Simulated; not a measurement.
# H_i (bond centre, by Cl) in KCl (Fm-3m), charge −1

Wanted: the geometry of H_i (bond centre, by Cl) at charge −1 in KCl (Fm-3m), and the states that it brings. We take a cell of 54 host atoms with 1 H put in.

Program: an electronic-structure code. Level of theory: plane-wave PAW DFT, PBEsol; relaxation and single points of a defect supercell at fixed charge in a uniform background. Results are calculated unless marked as measured.

### Step 1. The structure

The cell holds 55 atoms: 27 K, 27 Cl and 1 H. Cell: a = 13.243 Å, b = 13.243 Å, c = 13.243 Å, α = 60.0°, β = 60.0°, γ = 60.0°. It derives from KCl (space group Fm-3m). Nearest the centre at fractional (0.431, 0.569, 0.569): H55 at 0.00 Å, Cl28 at 1.29 Å, K35 at 1.83 Å, K51 at 3.38 Å, K47 at 3.38 Å, K29 at 3.38 Å, K33 at 3.38 Å, Cl16 at 3.62 Å. The cell carries charge −1.

The host's dielectric constants go in as inputs: 2.38 for the electrons alone, 5.25 with the ions, from a response run on this crystal (DFPT, PBEsol) at that run's own cell.

The cell's shortest repeat is 13.2 Å.

### Step 2. Relaxation, PBEsol

Random displacements of about 0.05 Å break the site symmetry at the start, so that the relaxation can reach a distorted minimum if there is one. Forces are taken at one point at (¼, ¼, ¼). The cell holds 1 electron more than the neutral one, with a uniform background that keeps it neutral on the whole.

File qm1.relax/input.yaml:

```yaml
crystal:
  lattice:
    - [0.0, 9.36444517, 9.36444517]
    - [9.36444517, 0.0, 9.36444517]
    - [9.36444517, 9.36444517, 0.0]
  atoms:
    - { symbol: K, position: [0.0, 0.0, 0.0] }
    - { symbol: Cl, position: [0.16666667, 0.16666667, 0.16666667] }
    - { symbol: K, position: [0.0, 0.0, 0.33333333] }
    - { symbol: Cl, position: [0.16666667, 0.16666667, 0.5] }
    - { symbol: K, position: [0.0, 0.0, 0.66666667] }
    - { symbol: Cl, position: [0.16666667, 0.16666667, 0.83333333] }
    - { symbol: K, position: [0.0, 0.33333333, 0.0] }
    - { symbol: Cl, position: [0.16666667, 0.5, 0.16666667] }
    - { symbol: K, position: [0.0, 0.33333333, 0.33333333] }
    - { symbol: Cl, position: [0.16666667, 0.5, 0.5] }
    - { symbol: K, position: [0.0, 0.33333333, 0.66666667] }
    - { symbol: Cl, position: [0.16666667, 0.5, 0.83333333] }
    - { symbol: K, position: [0.0, 0.66666667, 0.0] }
    - { symbol: Cl, position: [0.16666667, 0.83333333, 0.16666667] }
    - { symbol: K, position: [0.0, 0.66666667, 0.33333333] }
    - { symbol: Cl, position: [0.16666667, 0.83333333, 0.5] }
    - { symbol: K, position: [0.0, 0.66666667, 0.66666667] }
    - { symbol: Cl, position: [0.16666667, 0.83333333, 0.83333333] }
    - { symbol: K, position: [0.33333333, 0.0, 0.0] }
    - { symbol: Cl, position: [0.5, 0.16666667, 0.16666667] }
    - { symbol: K, position: [0.33333333, 0.0, 0.33333333] }
    - { symbol: Cl, position: [0.5, 0.16666667, 0.5] }
    - { symbol: K, position: [0.33333333, 0.0, 0.66666667] }
    - { symbol: Cl, position: [0.5, 0.16666667, 0.83333333] }
    - { symbol: K, position: [0.33333333, 0.33333333, 0.0] }
    - { symbol: Cl, position: [0.5, 0.5, 0.16666667] }
    - { symbol: K, position: [0.33333333, 0.33333333, 0.33333333] }
    - { symbol: Cl, position: [0.5, 0.5, 0.5] }
    - { symbol: K, position: [0.33333333, 0.33333333, 0.66666667] }
    - { symbol: Cl, position: [0.5, 0.5, 0.83333333] }
    - { symbol: K, position: [0.33333333, 0.66666667, 0.0] }
    - { symbol: Cl, position: [0.5, 0.83333333, 0.16666667] }
    - { symbol: K, position: [0.33333333, 0.66666667, 0.33333333] }
    - { symbol: Cl, position: [0.5, 0.83333333, 0.5] }
    - { symbol: K, position: [0.33333333, 0.66666667, 0.66666667] }
    - { symbol: Cl, position: [0.5, 0.83333333, 0.83333333] }
    - { symbol: K, position: [0.66666667, 0.0, 0.0] }
    - { symbol: Cl, position: [0.83333333, 0.16666667, 0.16666667] }
    - { symbol: K, position: [0.66666667, 0.0, 0.33333333] }
    - { symbol: Cl, position: [0.83333333, 0.16666667, 0.5] }
    - { symbol: K, position: [0.66666667, 0.0, 0.66666667] }
    - { symbol: Cl, position: [0.83333333, 0.16666667, 0.83333333] }
    - { symbol: K, position: [0.66666667, 0.33333333, 0.0] }
    - { symbol: Cl, position: [0.83333333, 0.5, 0.16666667] }
    - { symbol: K, position: [0.66666667, 0.33333333, 0.33333333] }
    - { symbol: Cl, position: [0.83333333, 0.5, 0.5] }
    - { symbol: K, position: [0.66666667, 0.33333333, 0.66666667] }
    - { symbol: Cl, position: [0.83333333, 0.5, 0.83333333] }
    - { symbol: K, position: [0.66666667, 0.66666667, 0.0] }
    - { symbol: Cl, position: [0.83333333, 0.83333333, 0.16666667] }
    - { symbol: K, position: [0.66666667, 0.66666667, 0.33333333] }
    - { symbol: Cl, position: [0.83333333, 0.83333333, 0.5] }
    - { symbol: K, position: [0.66666667, 0.66666667, 0.66666667] }
    - { symbol: Cl, position: [0.83333333, 0.83333333, 0.83333333] }
    - { symbol: H, position: [0.431039, 0.568961, 0.568961] }
  host:
    repeats: [3, 3, 3]
    atoms:
      - { symbol: K, position: [0.0, 0.0, 0.0] }
      - { symbol: Cl, position: [0.5, 0.5, 0.5] }
total_charge: -1
basis:
  ecutwfc: 420
  xc_grid: 2
hamiltonian:
  xc: pbesol
kpoints:
  mp_grid: { grid: [1, 1, 1], shift: [0.25, 0.25, 0.25] }
scf:
  occupations: { method: fixed }
  max_iter: 60
output:
  forces: true
  charged_corrections:
    epsilon: 2.38
    static_epsilon: 5.25
    defect_position: [0.431039, 0.568961, 0.568961]
relax:
  f_tol: 0.02
  max_steps: 80
  random_displacement: { amplitude: 0.05, seed: 1370 }
checkpoint:
  write: "../qm1.relax.run"
  compress: false
  write_wavefunctions: true
  write_every: 100000
```

Launch:

```bash
$ dft run input.yaml --threads 4 --pin off --max-ram 14131MiB --backend cpu --events-out ev --progress --plain --runs-dir out
```

Numbers of over 12 decimals in the logs are rounded to 6 here.

The program printed:

```text
[... repeated set-up lines and file paths are left out, and long positions are rounded to six places ...]
Engine: dft, aarch64-unknown-linux-gnu
Pseudopotentials: kind: paw
Pseudopotential: K, paw, valence charge 9, recommended cutoff 420 eV (normal), K.paw
Pseudopotential: Cl, paw, valence charge 7, recommended cutoff 420 eV (normal), Cl.paw
Pseudopotential: H, paw, valence charge 1, recommended cutoff 420 eV (normal), H.paw
Functional definition: PBEsol
  exchange = pbesol_x
  correlation = pbesol_c
Crystal: 55 atoms, lattice volume = 1642.389 Å³
Basis set: ecut = 420 eV, 32143 PW (Γ), exchange–correlation on 180×180×180 points (8 copies of the dense FFT grid, shifted against one another)
Bands: 272, of which v1, the nominal top of the filled ones, is band 217 counted from 1 (216 counted from 0)
Symmetry: 1 space group operations
k-points: 1
Non-local potential: K, projectors of the file, l = 0: 3, l = 1: 2, l = 2: 2
Non-local potential: Cl, projectors of the file, l = 0: 2, l = 1: 2, l = 2: 2
Non-local potential: H, projectors of the file, l = 0: 2, l = 1: 1
PAW form: soft (Blöchl's): semilocal exchange-correlation on the pseudo side does not see the compensation charge
PAW frozen core: K, regenerated for the run's functional, and the local potential with it (the file was generated under x = pbe(κ = 0.804, μ = 0.219515), c = pbe(β = 0.066725))
PAW frozen core: Cl, regenerated for the run's functional, and the local potential with it (the file was generated under x = pbe(κ = 0.804, μ = 0.219515), c = pbe(β = 0.066725))
PAW one-centre angular grid: K, 110 points (default); XC on 64 Gauss nodes
PAW one-centre angular grid: Cl, 110 points (default); XC on 64 Gauss nodes
PAW one-centre angular grid: H, 110 points (default); XC on 64 Gauss nodes
Initial density: superposition of atomic densities (neutral atoms scaled as one to the charged cell's electrons: chi_scale 0, normalization atom), corrected by the library's trained network
Initial wavefunctions: pseudopotential atomic-orbital guess
Functional: x = pbesol(κ = 0.804, μ = 0.123457), c = pbesol(β = 0.046)
SCF iter   1: F=—  HF=-69685.691889 eV  |F-HF|=—  |Δ(HF+E_count)|=         —  Δρ=1.12e-2  dr2=7.03e0  ethr=1.77e-3  ⟨swp⟩=11.0  Hψ=1117  notcnv=0  defer=51
preconditioner: auto → Resta (q_TF=auto, 2.186 Å⁻¹)  ε∞=2.6  [insulator: Δε(μ)=0.872 eV  Ē_g=14.241 eV  n_scr=282 (ndim 8)  ℏωp=17.8 eV  f_vac=0.078  ε∞_Penn≈2.6]
SCF iter   2: F=—  HF=-69685.148638 eV  |F-HF|=—  |Δ(HF+E_count)|=   5.43e-1  Δρ=7.29e-3  dr2=2.32e0  ethr=1.62e-3  ⟨swp⟩=6.0  Hψ=503  notcnv=0  defer=53
SCF iter   3: F=—  HF=-69684.699531 eV  |F-HF|=—  |Δ(HF+E_count)|=   4.49e-1  Δρ=3.19e-3  dr2=2.67e-1  ethr=5.33e-4  ⟨swp⟩=5.0  Hψ=493  notcnv=0  defer=53
SCF iter   4: F=—  HF=-69684.755856 eV  |F-HF|=—  |Δ(HF+E_count)|=   5.63e-2  Δρ=3.69e-3  dr2=7.56e-1  ethr=6.15e-5  ⟨swp⟩=5.0  Hψ=600  notcnv=0  defer=54  recentre
SCF iter   5: F=—  HF=-69684.691480 eV  |F-HF|=—  |Δ(HF+E_count)|=   6.44e-2  Δρ=1.60e-3  dr2=8.39e-2  ethr=6.15e-5  ⟨swp⟩=7.0  Hψ=447  notcnv=0  defer=53
SCF iter   6: F=—  HF=-69684.684598 eV  |F-HF|=—  |Δ(HF+E_count)|=   6.88e-3  Δρ=4.29e-4  dr2=8.57e-3  ethr=1.93e-5  ⟨swp⟩=3.0  Hψ=483  notcnv=0  defer=53
SCF iter   7: F=—  HF=-69684.681389 eV  |F-HF|=—  |Δ(HF+E_count)|=   3.21e-3  Δρ=8.10e-5  dr2=4.65e-4  ethr=1.98e-6  ⟨swp⟩=4.0  Hψ=417  notcnv=0  defer=53
SCF iter   8: F=-69684.681400 eV  HF=-69684.681396 eV  |F-HF|=4.26e-6  |Δ(HF+E_count)|=   7.12e-6  Δρ=1.10e-5  dr2=3.66e-6  ethr=2.30e-9  ⟨swp⟩=7.0  Hψ=964  notcnv=0
SCF 1 converged in 8 iterations: F = -69684.681400 eV  dr2 = 3.66e-6
  greatest PAW one-centre occupation: 0.987 electrons in one spin orbital (limit 2), on the K atom at site 34 (counted from 0), in its partial waves of l = 0
relax step   1: F+E_penalty+E_count = -69684.68140016 eV  Δ(F+E_penalty+E_count) = +0.000e0 eV  max|allowed force component| = 4.891e0 eV/Å  Δτ_max = 0.0000 Å  (8 SCF iters, dr2 threshold 1.00e-5 eV, accepted)
[... the SCF cycles and remarks between the steps are left out from here to the last step ...]
relax step   2: F+E_penalty+E_count = -69685.55291486 eV  Δ(F+E_penalty+E_count) = -8.715e-1 eV  max|allowed force component| = 3.879e0 eV/Å  Δτ_max = 0.1950 Å  (6 SCF iters, dr2 threshold 1.00e-4 eV, accepted)
relax step   3: F+E_penalty+E_count = -69686.39797237 eV  Δ(F+E_penalty+E_count) = -8.451e-1 eV  max|allowed force component| = 2.641e0 eV/Å  Δτ_max = 0.1936 Å  (8 SCF iters, dr2 threshold 1.00e-4 eV, accepted)
relax step   4: F+E_penalty+E_count = -69687.07395856 eV  Δ(F+E_penalty+E_count) = -6.760e-1 eV  max|allowed force component| = 2.011e0 eV/Å  Δτ_max = 0.1948 Å  (8 SCF iters, dr2 threshold 1.00e-4 eV, accepted)
relax step   5: F+E_penalty+E_count = -69687.62977460 eV  Δ(F+E_penalty+E_count) = -5.558e-1 eV  max|allowed force component| = 9.073e-1 eV/Å  Δτ_max = 0.1953 Å  (5 SCF iters, dr2 threshold 1.00e-4 eV, accepted)
relax step   6: F+E_penalty+E_count = -69688.08554984 eV  Δ(F+E_penalty+E_count) = -4.558e-1 eV  max|allowed force component| = 5.017e-1 eV/Å  Δτ_max = 0.2000 Å  (5 SCF iters, dr2 threshold 1.00e-4 eV, accepted)
relax step   7: F+E_penalty+E_count = -69688.39072376 eV  Δ(F+E_penalty+E_count) = -3.052e-1 eV  max|allowed force component| = 4.106e-1 eV/Å  Δτ_max = 0.2000 Å  (5 SCF iters, dr2 threshold 5.13e-5 eV, accepted)
relax step   8: F+E_penalty+E_count = -69688.56781689 eV  Δ(F+E_penalty+E_count) = -1.771e-1 eV  max|allowed force component| = 3.212e-1 eV/Å  Δτ_max = 0.1967 Å  (5 SCF iters, dr2 threshold 5.16e-5 eV, accepted)
relax step   9: F+E_penalty+E_count = -69688.69799382 eV  Δ(F+E_penalty+E_count) = -1.302e-1 eV  max|allowed force component| = 3.058e-1 eV/Å  Δτ_max = 0.1958 Å  (4 SCF iters, dr2 threshold 6.31e-5 eV, accepted)
relax step  10: F+E_penalty+E_count = -69688.81470785 eV  Δ(F+E_penalty+E_count) = -1.167e-1 eV  max|allowed force component| = 2.483e-1 eV/Å  Δτ_max = 0.1958 Å  (4 SCF iters, dr2 threshold 5.72e-5 eV, accepted)
relax step  11: F+E_penalty+E_count = -69688.94015144 eV  Δ(F+E_penalty+E_count) = -1.254e-1 eV  max|allowed force component| = 2.201e-1 eV/Å  Δτ_max = 0.1960 Å  (5 SCF iters, dr2 threshold 4.06e-5 eV, accepted)
relax step  12: F+E_penalty+E_count = -69689.07104731 eV  Δ(F+E_penalty+E_count) = -1.309e-1 eV  max|allowed force component| = 2.090e-1 eV/Å  Δτ_max = 0.1960 Å  (5 SCF iters, dr2 threshold 3.19e-5 eV, accepted)
relax step  13: F+E_penalty+E_count = -69689.20083673 eV  Δ(F+E_penalty+E_count) = -1.298e-1 eV  max|allowed force component| = 1.860e-1 eV/Å  Δτ_max = 0.2000 Å  (5 SCF iters, dr2 threshold 3.44e-5 eV, accepted)
relax step  14: F+E_penalty+E_count = -69689.32473030 eV  Δ(F+E_penalty+E_count) = -1.239e-1 eV  max|allowed force component| = 1.298e-1 eV/Å  Δτ_max = 0.2000 Å  (5 SCF iters, dr2 threshold 2.74e-5 eV, accepted)
relax step  15: F+E_penalty+E_count = -69689.39921754 eV  Δ(F+E_penalty+E_count) = -7.449e-2 eV  max|allowed force component| = 3.845e-2 eV/Å  Δτ_max = 0.2000 Å  (5 SCF iters, dr2 threshold 8.19e-6 eV, accepted)
SCF iter   1: F=—  HF=-69689.418797 eV  |F-HF|=—  |Δ(HF+E_count)|=         —  Δρ=1.18e-3  dr2=3.24e-2  ethr=7.49e-5  ⟨swp⟩=5.0  Hψ=542  notcnv=0  defer=53
SCF iter   2: F=—  HF=-69689.409399 eV  |F-HF|=—  |Δ(HF+E_count)|=   9.40e-3  Δρ=4.62e-4  dr2=4.55e-3  ethr=7.47e-6  ⟨swp⟩=2.0  Hψ=418  notcnv=0  defer=53
SCF iter   3: F=—  HF=-69689.408225 eV  |F-HF|=—  |Δ(HF+E_count)|=   1.17e-3  Δρ=1.13e-4  dr2=2.43e-4  ethr=1.05e-6  ⟨swp⟩=2.0  Hψ=352  notcnv=0  defer=50
SCF iter   4: F=—  HF=-69689.408206 eV  |F-HF|=—  |Δ(HF+E_count)|=   1.90e-5  Δρ=1.66e-5  dr2=6.65e-6  ethr=5.59e-8  ⟨swp⟩=3.0  Hψ=417  notcnv=0  defer=50
SCF iter   5: F=—  HF=-69689.405202 eV  |F-HF|=—  |Δ(HF+E_count)|=   3.00e-3  Δρ=5.24e-6  dr2=5.77e-7  ethr=1.53e-9  ⟨swp⟩=2.0  Hψ=389  notcnv=0  defer=50
SCF iter   6: F=-69689.405202 eV  HF=-69689.405202 eV  |F-HF|=4.06e-8  |Δ(HF+E_count)|=   2.50e-7  Δρ=1.06e-6  dr2=2.18e-8  ethr=2.30e-11  ⟨swp⟩=4.0  Hψ=802  notcnv=0
SCF 16 converged in 6 iterations: F = -69689.405202 eV  dr2 = 2.18e-8
relax step  16: F+E_penalty+E_count = -69689.40520224 eV  Δ(F+E_penalty+E_count) = -5.985e-3 eV  max|allowed force component| = 6.595e-3 eV/Å  Δτ_max = 0.0583 Å  (6 SCF iters, accepted)
NSCF: frozen V_eff on 1 k-points
the band table was solved once a step of the walk had ended and its energy, with any forces and stress, was formed, with the checks that follow a solve (1308 applications of the Hamiltonian). They found nothing against the state; [...]
SCF converged after 6 iterations
Free energy (F): -69689.405202 eV
Harris-Foulkes:  -69689.405202 eV  (|F-HF|=4.06e-8)
Internal energy: -69689.405202 eV  (E = F + TS)
E sigma→0 (E₀):  -69689.405202 eV
Fermi energy:    4.125306 eV
--- Per-component energies (eV) ---
  E_band       = -3474.664140
  E_kinetic    = 11242.864157
  E_local      = -22276.751176  (includes V_loc(G=0)·N_el)
  E_nonlocal   = 1148.454282
  E_hartree    = 7436.235280
  E_xc         = -6498.074614
  E_vxc        = -7738.968150  (∫ρ·V_xc dr)
  E_paw        = -37899.473810  (= ΣΔE_a)
  E_vpaw       = -722.734644  (= ΣTr[D̂ρ^β])
  E_aug_tail   = 0.001306  (compensation charges beyond the density's cutoff)
  E_ewald      = -22847.691193
  E_core_change = 5.030566  (= ΣΔE_core)
  E_smearing   = -0.000000  (= −TS)
  E_closure    = -0.000000  (closes the sum)
  E_deformation_potential = -10.183908  (in the stress; not in F)
  Σ components = -69689.405202   (vs F -69689.405202, Δ=0.00e0)
--- Forces (eV/Å), atoms counted from 1 ---
  atom   1  K      0.00017691    -0.00019627     0.00000140
  atom   2  Cl    -0.00059198    -0.00050531    -0.00066187
  [... 9 atoms left out ...]
  atom  12  Cl    -0.00053401    -0.00041513    -0.00009458
  [... 3 atoms left out ...]
  atom  16  Cl    -0.00045253    -0.00028989    -0.00044595
  [... 11 atoms left out ...]
  atom  28  Cl     0.00413821    -0.00060944    -0.00005862
  atom  29  K      0.00059141    -0.00018735    -0.00118975
  atom  30  Cl    -0.00110084    -0.00048304    -0.00086798
  [... 2 atoms left out ...]
  atom  33  K      0.00057720    -0.00153089    -0.00006326
  [... 1 atom left out ...]
  atom  35  K     -0.00259836     0.00034237     0.00030472
  [... 11 atoms left out ...]
  atom  47  K     -0.00169375     0.00416966    -0.00060841
  [... 3 atoms left out ...]
  atom  51  K     -0.00128874    -0.00030900     0.00337004
  [... 3 atoms left out ...]
  atom  55  H      0.00143841     0.00659462     0.00633118
  max |Σ_I F_I| component: 4.75e-6 eV/Å
--- Charged-cell corrections in eV (Makov–Payne, q = -1.000 e, ε = 5.250) ---
  F (periodic)     = -69689.405202  (uncorrected; the corrections below are reported, never added to it)
  E_corr1          = +0.335720  (monopole, q²α_M/2εL)
  F Makov-Payne    = -69689.069483  (F + E_corr1; no measured alignment; for a localised charge, not one spread in a band: unchecked)
  no potential alignment in this run, which stands beside a crystal: run the host's input off dft write-host-input, and read the two finished runs by dft place-levels (neither reads a slab, a wire or a sheet, whose cell leaves a vacuum)
--- Band table (eV) ---
  k-point 0: bands = ["-26.1674", "-26.1640", "-26.1634", "-26.1628", [... 264 left out ...] "9.3971", "9.7147", "9.7702", "9.7713"]
--- Relaxed structure (16 steps of the walk, 16 accepted, 0 SCFs on fresh bases) ---
  F+E_penalty+E_count = -69689.40520224 eV   max|allowed force component| = 6.595e-3 eV/Å
  atoms:
    - { symbol: K, position: [-0.003131, -0.001457, -0.001269] }
    - { symbol: Cl, position: [0.162817, 0.164807, 0.164939] }
    [... 9 atoms left out ...]
    - { symbol: Cl, position: [0.164114, 0.499130, 0.833246] }
    [... 3 atoms left out ...]
    - { symbol: Cl, position: [0.164141, 0.833078, 0.499283] }
    [... 11 atoms left out ...]
    - { symbol: Cl, position: [0.486838, 0.487746, 0.487994] }
    - { symbol: K, position: [0.328856, 0.330524, 0.667975] }
    - { symbol: Cl, position: [0.486355, 0.488361, 0.866294] }
    [... 2 atoms left out ...]
    - { symbol: K, position: [0.328892, 0.667750, 0.330734] }
    [... 1 atom left out ...]
    - { symbol: K, position: [0.353087, 0.658743, 0.658871] }
    [... 11 atoms left out ...]
    - { symbol: K, position: [0.656157, 0.355823, 0.658516] }
    [... 3 atoms left out ...]
    - { symbol: K, position: [0.656197, 0.658416, 0.355880] }
    [... 3 atoms left out ...]
    - { symbol: H, position: [0.580012, 0.582987, 0.583031] }
```

The job ended after 3.4 min (4 threads of Arm Neoverse V2, shared host; peak memory 2.6 GiB).

Step by step:

| step | energy less that of the first step (eV) | largest force component (eV/Å) |
| --- | --- | --- |
| 1 | 0.0000 | 4.8907 |
| 2 | -0.8715 | 3.8790 |
| 3 | -1.7166 | 2.6410 |
| 4 | -2.3926 | 2.0108 |
| 5 | -2.9484 | 0.9073 |
| 6 | -3.4042 | 0.5017 |
| 7 | -3.7093 | 0.4106 |
| 8 | -3.8864 | 0.3212 |
| 9 | -4.0166 | 0.3058 |
| 10 | -4.1333 | 0.2483 |
| 11 | -4.2588 | 0.2201 |
| 12 | -4.3896 | 0.2090 |
| 13 | -4.5194 | 0.1860 |
| 14 | -4.6433 | 0.1298 |
| 15 | -4.7178 | 0.0385 |
| 16 | -4.7238 | 0.0066 |

The atoms that moved most (Å, from the sites as typed, ahead of the random displacement, the mean shift of all atoms taken out):

| atom | dx | dy | dz | length |
| --- | --- | --- | --- | --- |
| H55 | 0.267 | 1.525 | 1.526 | 2.173 |
| Cl28 | -0.223 | -0.238 | -0.239 | 0.404 |
| Cl34 | 0.204 | -0.238 | 0.179 | 0.361 |
| Cl30 | 0.204 | 0.179 | -0.237 | 0.360 |
| Cl46 | -0.210 | 0.175 | 0.176 | 0.325 |
| K53 | -0.147 | -0.175 | -0.175 | 0.288 |
| K47 | 0.138 | -0.177 | 0.111 | 0.251 |
| K51 | 0.138 | 0.111 | -0.176 | 0.250 |

The largest force component ends at 0.0066 eV/Å, within the tolerance of 0.02 eV/Å. The energy fell by 4.72 eV, counted from the randomly displaced start.

Neighbours of H55 at the end:

| atom | distance (Å) |
| --- | --- |
| K35 | 2.454 |
| K51 | 2.456 |
| K47 | 2.456 |
| K53 | 2.458 |
| Cl34 | 3.063 |
| Cl30 | 3.063 |
| Cl28 | 3.065 |
| Cl46 | 3.067 |

(Part 1 of 2 ends here.)

[Logs are printed without paths, hosts, clocks, repeated set-up lines and the standing remarks that a program may print on its own settings, such as how far it seeks lower states.]

[Hosts, paths, dates, database ids (printed as entryN), source tags and the programs' standing remarks are cut or masked in the printed files.]

[A defect's name tells the site on which it was built; relaxed atoms can leave that site.]

[For some hosts the program warned that the k-mesh of the response run may be too coarse for force constants and the static dielectric constant; such warnings are not shown here.]
